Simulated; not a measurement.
# Charge state +1 of C_Mg in MgF2 (P4_2/mnm), part 2 of 2

One charge state (+1) of a substitutional impurity in MgF2 (P4_2/mnm), run in a cell of 72 host atoms with 1 Mg taken out and 1 C put in.

Plane-wave PAW DFT, PBEsol; relaxation and single points of a defect supercell at fixed charge in a uniform background.

So far: The starting structure; Geometry, PBEsol.

## (2) Geometry, PBEsol (continued)

Level of this step: plane-wave PAW DFT, PBEsol; relaxation of all atoms of a defect supercell at fixed charge in a uniform background; PAW set soft_1.

Relaxation path:

```csv
step,energy less that of the first step (eV),largest force component (eV/Å)
1,0.0000,1.5870
2,-1.0176,1.5032
3,-2.2718,0.4507
4,-2.3861,0.5310
5,-2.5445,1.0021
6,-2.9461,1.8316
7,-3.3915,1.2262
8,-3.2563,5.4743
9,-3.8156,0.9395
10,-4.1394,1.1854
11,-4.3519,0.3826
12,-4.3966,0.0625
13,-4.3992,0.0266
14,-4.3997,0.0106
```

Relaxation step 8 was tried and not accepted.

The atoms that moved most (Å, from the sites as typed, ahead of the random displacement, the mean shift of all atoms taken out):

```csv
atom,dx,dy,dz,length
C68,-0.054,0.510,0.000,0.512
F34,0.162,-0.026,-0.437,0.466
F28,0.162,-0.026,0.436,0.466
F71,-0.308,-0.189,0.000,0.361
Mg25,-0.161,0.137,0.012,0.212
Mg31,-0.161,0.137,-0.012,0.212
Mg62,0.120,-0.124,-0.049,0.179
Mg56,0.120,-0.124,0.049,0.179
```

The largest force component ends at 0.0106 eV/Å, within the tolerance of 0.02 eV/Å. The energy fell by 4.40 eV, counted from the randomly displaced start.

Neighbours of C68 at the end:

```csv
atom,distance (Å)
F34,1.351
F28,1.351
F71,1.354
F48,2.404
F54,2.404
F15,2.407
F33,3.063
Mg62,3.181
Mg56,3.181
```

Among the atoms that came to bonding distance: F28–C68 1.35 Å (from 2.00); F34–C68 1.35 Å (from 2.00); F71–C68 1.35 Å (from 1.99).

## (3) Single point on the relaxed structure

Defect states can disperse in a cell of this size, so the energy is taken again at a 2×2×2 shifted mesh, on the relaxed structure. This run also reports how far each state near the gap is spread, and the spin density at the nuclei.

The sampling is now a 2×2×2 shifted mesh.

File qp1_M1.point/input.yaml:

```yaml
crystal:
  checkpoint: "../qp1_M1.relax.run"
  host: checkpoint
total_charge: 1
basis:
  ecutwfc: 420
  xc_grid: 2
hamiltonian:
  xc: pbesol
  pseudopotentials: { kind: paw, paw: { folder: soft_1 }, xc_functional: pbe }
kpoints:
  mp_grid: { grid: [2, 2, 2], shift: [0.5, 0.5, 0.5] }
magnetization:
  spin_polarized: true
  initial_magnetization: 1
  spin_locking: { lock_magnetization: hard }
scf:
  occupations: { method: fermi_dirac, width: 0.01 }
  max_iter: 100
output:
  forces: true
  eigenvalues: true
  charged_corrections:
    epsilon: [2.03, 2.03, 2.06]
    static_epsilon: [5.73, 5.73, 4.84]
    defect_position: [0.5, 0.5, 0.666667]
  eigenstates: { localisation: true }
  populations: true
  efg: {}
checkpoint:
  read: "../qp1_M1.relax.run"
  write: "../qp1_M1.point.run"
  compress: false
  write_wavefunctions: false
  write_every: 100000
```

Launch:

```
$ dft run input.yaml --threads 4 --pin off --max-ram 15073MiB --backend cpu --events-out ev --progress --plain --runs-dir out
```

Numbers of over 12 decimals in the logs are rounded to 6 here.

What it wrote:

```text
[...]
crystal.checkpoint: the structure is that of <dir>, a `relax` run, at its step 14: its result, under pbesol at a charge of 1 e; 72 atoms read, 0 with a starting moment; crystal.structure_sha256 for this input is
[...]
Crystal: 72 atoms, lattice volume = 791.292 Å³
Basis set: ecut = 420 eV, 15483 PW (Γ), exchange–correlation on 128×128×128 points (8 copies of the dense FFT grid, shifted against one another)
Bands: 357, of which v1, the nominal top of the filled ones, is band 285 counted from 1 (284 counted from 0)
Symmetry: 1 space group operations
[...]
k-points: 4 of 8 (time reversal used)
[...]
Stability of the state it starts from, as read at its close in the collinear treatment: not read negative (Ritz values of 1 − χ₀K, real part plus size of imaginary part, from 1.0 to 1.2, by its mixing steps under no symmetry); [...]
Starting moments: Σ|m| = 1 μB on 72 of 72 sites; this step starts from the density that it was given
[...]
iter 1 solved again at ethr=3.48e-8 eV; its pass at ethr=3.10e-3 eV (dr2=1.98e-4 eV) is discarded
[...]
SCF iter   3: F=-82758.814405 eV  HF=-82758.814405 eV  |F-HF|=4.41e-9  |Δ(HF+E_count)|=   9.41e-7  Δρ=1.09e-6 (↑1.09e-6 ↓9.84e-7)  dr2=1.47e-8  dr2_m=9.10e-10  M=1.000 μB ∫|m|=1.041 μB  ethr=1.76e-11  ⟨swp⟩=5.4  Hψ=10160  notcnv=0
SCF 1 converged in 3 iterations: F = -82758.814405 eV  dr2 = 1.47e-8
[...]
SCF converged after 3 iterations
Magnetization: 1.0000 μB (285.0000 up, 284.0000 down)
Absolute magnetization: 1.0416 μB (∫|ρ↑−ρ↓|, with the PAW one-centre terms)
[...]
Per-site moments (μB) at R_I (Å): [(-2.658845045756898e-6, 0.820033), (7.172019743374573e-7, 0.804743), (-5.768409224814472e-5, 0.808449), [... 69 left out ...]
Free energy (F): -82758.814405 eV
[...]
Internal energy: -82758.814405 eV  (E = F + TS)
E sigma→0 (E₀):  -82758.814405 eV
Fermi energy:    5.242049 (↑ 6.781680, ↓ 4.489457) eV
[...]
--- Forces (eV/Å), atoms counted from 1 ---
  atom   1  Mg    -0.00131784    -0.00052272    -0.00021673
  atom   2  Mg    -0.00008544     0.00040030    -0.00072766
  [... 12 atoms left out ...]
  atom  15  F      0.00036690     0.00106843     0.00039785
  [... 12 atoms left out ...]
  atom  28  F     -0.00745948     0.00302317    -0.00503849
  [... 5 atoms left out ...]
  atom  34  F     -0.00676385     0.00271722     0.00543768
  atom  35  F      0.00063140    -0.00071916    -0.00014091
  [... 12 atoms left out ...]
  atom  48  F      0.00006493    -0.00068403    -0.00432815
  [... 5 atoms left out ...]
  atom  54  F      0.00022952    -0.00010255     0.00419229
  [... 1 atom left out ...]
  atom  56  Mg     0.00028881    -0.00199953    -0.00374361
  [... 5 atoms left out ...]
  atom  62  Mg     0.00092797    -0.00102987     0.00318666
  [... 5 atoms left out ...]
  atom  68  C      0.00882398    -0.01081093     0.00013137
  [... 2 atoms left out ...]
  atom  71  F      0.00329957     0.00715164    -0.00005243
  [... 1 atom left out ...]
  max |Σ_I F_I| component: 3.57e-5 eV/Å
--- PAW observables at the nuclei: V_zz in 10²¹ V/m², potentials from the cell's mean, atoms counted from 1 ---
  [... 28 lines on atoms farther from the defect left out ...]
  atom  15  F  V_zz =    -4.236521   η = 0.1734   by run symmetry: allowed
            electrostatic potential = -736.669010 V   contact ρ = 3115.447749 e/Å³   contact ρ_s (e/Å³): all electrons +0.282076, valence +0.364438
  [... 24 lines on atoms farther from the defect left out ...]
  atom  28  F  V_zz =   +26.124931   η = 0.1419   by run symmetry: allowed
[...]
atom  34  F  V_zz =   +26.125842   η = 0.1419   by run symmetry: allowed
[...]
atom  35  F  V_zz =    -4.956012   η = 0.1961   by run symmetry: allowed
[...]
atom  48  F  V_zz =    -4.328816   η = 0.9436   by run symmetry: allowed
[...]
atom  54  F  V_zz =    -4.328399   η = 0.9445   by run symmetry: allowed
[...]
atom  56  Mg V_zz =    +2.178344   η = 0.5528   by run symmetry: allowed
[...]
atom  62  Mg V_zz =    +2.178123   η = 0.5519   by run symmetry: allowed
[...]
atom  68  C  V_zz =    -5.310230   η = 0.0018   by run symmetry: allowed
[...]
atom  71  F  V_zz =   +26.249120   η = 0.0840   by run symmetry: allowed
[...]
F Makov-Payne    = n/a  (the rows are of the electrons' constant alone; dft place-levels tells what screens the charge)
[...]
--- Band table (eV; the first three rows and the last of 8) ---
[...]
[... further k-points left out ...]
--- Löwdin populations: 72 sites ---
  site symbol       q [e]    m [muB]
     0     Mg      8.3423     0.0000
     1     Mg      8.3411     0.0000
  [... 12 atoms left out ...]
    14      F      7.7497     0.0355
  [... 12 atoms left out ...]
    27      F      7.2196     0.0408
  [... 5 atoms left out ...]
    33      F      7.2195     0.0408
    34      F      7.7754     0.0003
  [... 12 atoms left out ...]
    47      F      7.7545     0.0327
  [... 5 atoms left out ...]
    53      F      7.7545     0.0327
  [... 1 atom left out ...]
    55     Mg      8.3358     0.0002
  [... 5 atoms left out ...]
    61     Mg      8.3358     0.0002
  [... 5 atoms left out ...]
    67      C      3.1745     0.7331
  [... 2 atoms left out ...]
    70      F      7.2250     0.0457
  [... 1 atom left out ...]
  spilling = 0.004436 (of n_electrons = 569.000000)
```

Wall time 2.9 min (4 threads of Arm Neoverse V1, shared host); peak memory 5.3 GiB; 11 min of CPU time.

The column dr2 measures how far the density is from self-consistency, as an energy; F and HF (Harris–Foulkes) agree once it is small.

Under PBEsol at a 2×2×2 shifted mesh the largest force component on this structure is 0.01 eV/Å.

From eigenstates.tsv, first k-point; energies on the run's zero. The participation number counts the atoms that a state is spread over, of 72; bands count from 0.

```csv
spin,band,energy (eV),occupation,participation,largest share on,share
down,278,2.004,1.00,23.2,F17,0.10
down,279,2.133,1.00,5.4,F48,0.33
down,280,2.168,1.00,6.6,F15,0.33
down,281,2.320,1.00,5.7,F48,0.26
down,282,2.330,1.00,5.0,F54,0.32
down,283,2.593,1.00,2.4,F15,0.63
down,284,6.386,0.00,2.7,C68,0.59
down,285,9.512,0.00,61.4,C68,0.03
down,286,10.518,0.00,44.4,F28,0.04
down,287,10.704,0.00,50.7,F34,0.04
down,288,10.834,0.00,54.1,F34,0.03
up,279,2.072,1.00,7.7,F48,0.27
up,280,2.106,1.00,9.8,F15,0.26
up,281,2.288,1.00,5.4,F48,0.31
up,282,2.301,1.00,6.0,F54,0.30
up,283,2.553,1.00,2.4,F15,0.63
up,284,4.098,1.00,3.6,C68,0.49
up,285,9.465,0.00,60.0,F34,0.03
up,286,10.446,0.00,37.9,C68,0.07
up,287,10.648,0.00,40.1,F34,0.07
up,288,10.789,0.00,56.4,C68,0.04
up,289,11.261,0.00,19.9,C68,0.17
```

Under PBEsol at the first k-point of a 2×2×2 shifted mesh, the highest filled state is spin up, spread over 4 of 72 atoms, and the lowest empty one, 2.29 eV above it, is spin down, spread over 3 of 72 atoms.

Valence electrons by atom (Löwdin), nearest atoms first, with the excess over far atoms of the same element, which can also hold differences between inequivalent host sites (the log counts sites from 0):

```csv
atom,distance from the centre (Å),electrons,excess
C68,0.52,3.175,-
F28,1.60,7.220,-0.555
F34,1.60,7.220,-0.555
F71,1.64,7.225,-0.550
F15,2.06,7.750,-0.025
F48,2.11,7.754,-0.020
F54,2.12,7.754,-0.020
Mg62,3.11,8.336,-0.006
```

The largest moments in the atoms' spheres: C68 0.31, F71 0.05, F34 0.04, F28 0.04, F15 0.04, F48 0.03 μB.

Contact couplings A = (2/3) μ0 ge μB gN μN ρs / (2S h), for each element's most abundant magnetic isotope:

```csv
atom,isotope,distance from the centre (Å),contact spin density (e/Å³),A (MHz)
C68,13C,0.52,6.91,1151.0
F71,19F,1.64,0.565,352.2
F34,19F,1.60,0.476,296.6
F28,19F,1.60,0.476,296.6
F15,19F,2.06,0.282,175.9
F48,19F,2.11,0.233,145.6
F54,19F,2.12,0.233,145.4
F33,19F,3.55,0.0225,14.0
F17,19F,4.62,0.0113,7.1
F72,19F,4.05,0.00933,5.8
```

From the caveats of place-levels on the PBEsol run of this state at a 2×2×2 shifted mesh, each cut to its opening words:

- charge +1 (1 μB): its alignment with the host at atomic sites is doubtful: the mean over the far sites moves by +0.1003 eV from their farther parts to their nearer, more than [...]
- charge +1 (1 μB): the far atoms show a dipole or second moment of the defect's charge, for which the correction takes or leaves out 0.242 eV: further moments aren't read, and [...]
- charge +1 (1 μB): its displacements don't fall off away from the defect: farther atoms stand 0.068 Å off the host's places
- charge +1 (1 μB): flagged: stability check not made

## (4) Summary of results

```
charge                                                                 : +1
total moment                                                           : 1.00 μB, locked in the input
energy gained in the first finished relaxation of this state as set up : 4.40 eV, from the randomly displaced start
largest displacement from the ideal sites                              : 0.51 Å
neighbours of C68                                                      : F 1.35, F 1.35, F 1.35, F 2.40, F 2.40, F 2.41 Å
correction by place-levels, image charge and alignment (PBEsol)        : 0.24 eV
move of C68 off its site                                               : 0.51 Å
highest filled state at the first k-point                              : spin up, spread over 4 of 72 atoms
lowest empty state at the first k-point                                : 2.29 eV above it, spin down, spread over 3 of 72 atoms
largest contact hyperfine coupling                                     : 1151 MHz (13C, C68)
```

**Reading.** At charge +1 the cell relaxes by 4.40 eV from its start (a figure that depends in part on that start) in its first finished relaxation; after the last one (PBEsol) atoms stand up to 0.51 Å from the ideal sites; at the first k-point the highest filled state is spread over 4 of 72 atoms and the lowest empty one lies 2.29 eV above it. place-levels (PBEsol) holds charge +1 at 1 μB, and puts (+2/+1) at 2.79 eV and (+1/0) at 3.15 eV above the valence top, with a gap of 6.89 eV. The energy fell by 4.400 eV from the randomly displaced start; against the sites as typed, C68 ends farthest off, by 0.51 Å, once the mean shift is taken out. Against a neutral run at the same places, place-levels reads the difference in charge as narrow (1.23 Å where it is widest against the cell, wide from 1.61 Å); the carrier so read can be that of either run. Keep in mind: PBEsol makes the gap too small and tends to spread out bound carriers.

[Logs are printed without paths, hosts, clocks, repeated set-up lines and the standing remarks that a program may print on its own settings, such as how far it seeks lower states.]

[Hosts, paths, dates, database ids (printed as entryN), source tags and the programs' standing remarks are cut or masked in the printed files.]

[A defect's name tells the site on which it was built; relaxed atoms can leave that site.]

[For some hosts the program warned that the k-mesh of the response run may be too coarse for force constants and the static dielectric constant; such warnings are not shown here.]
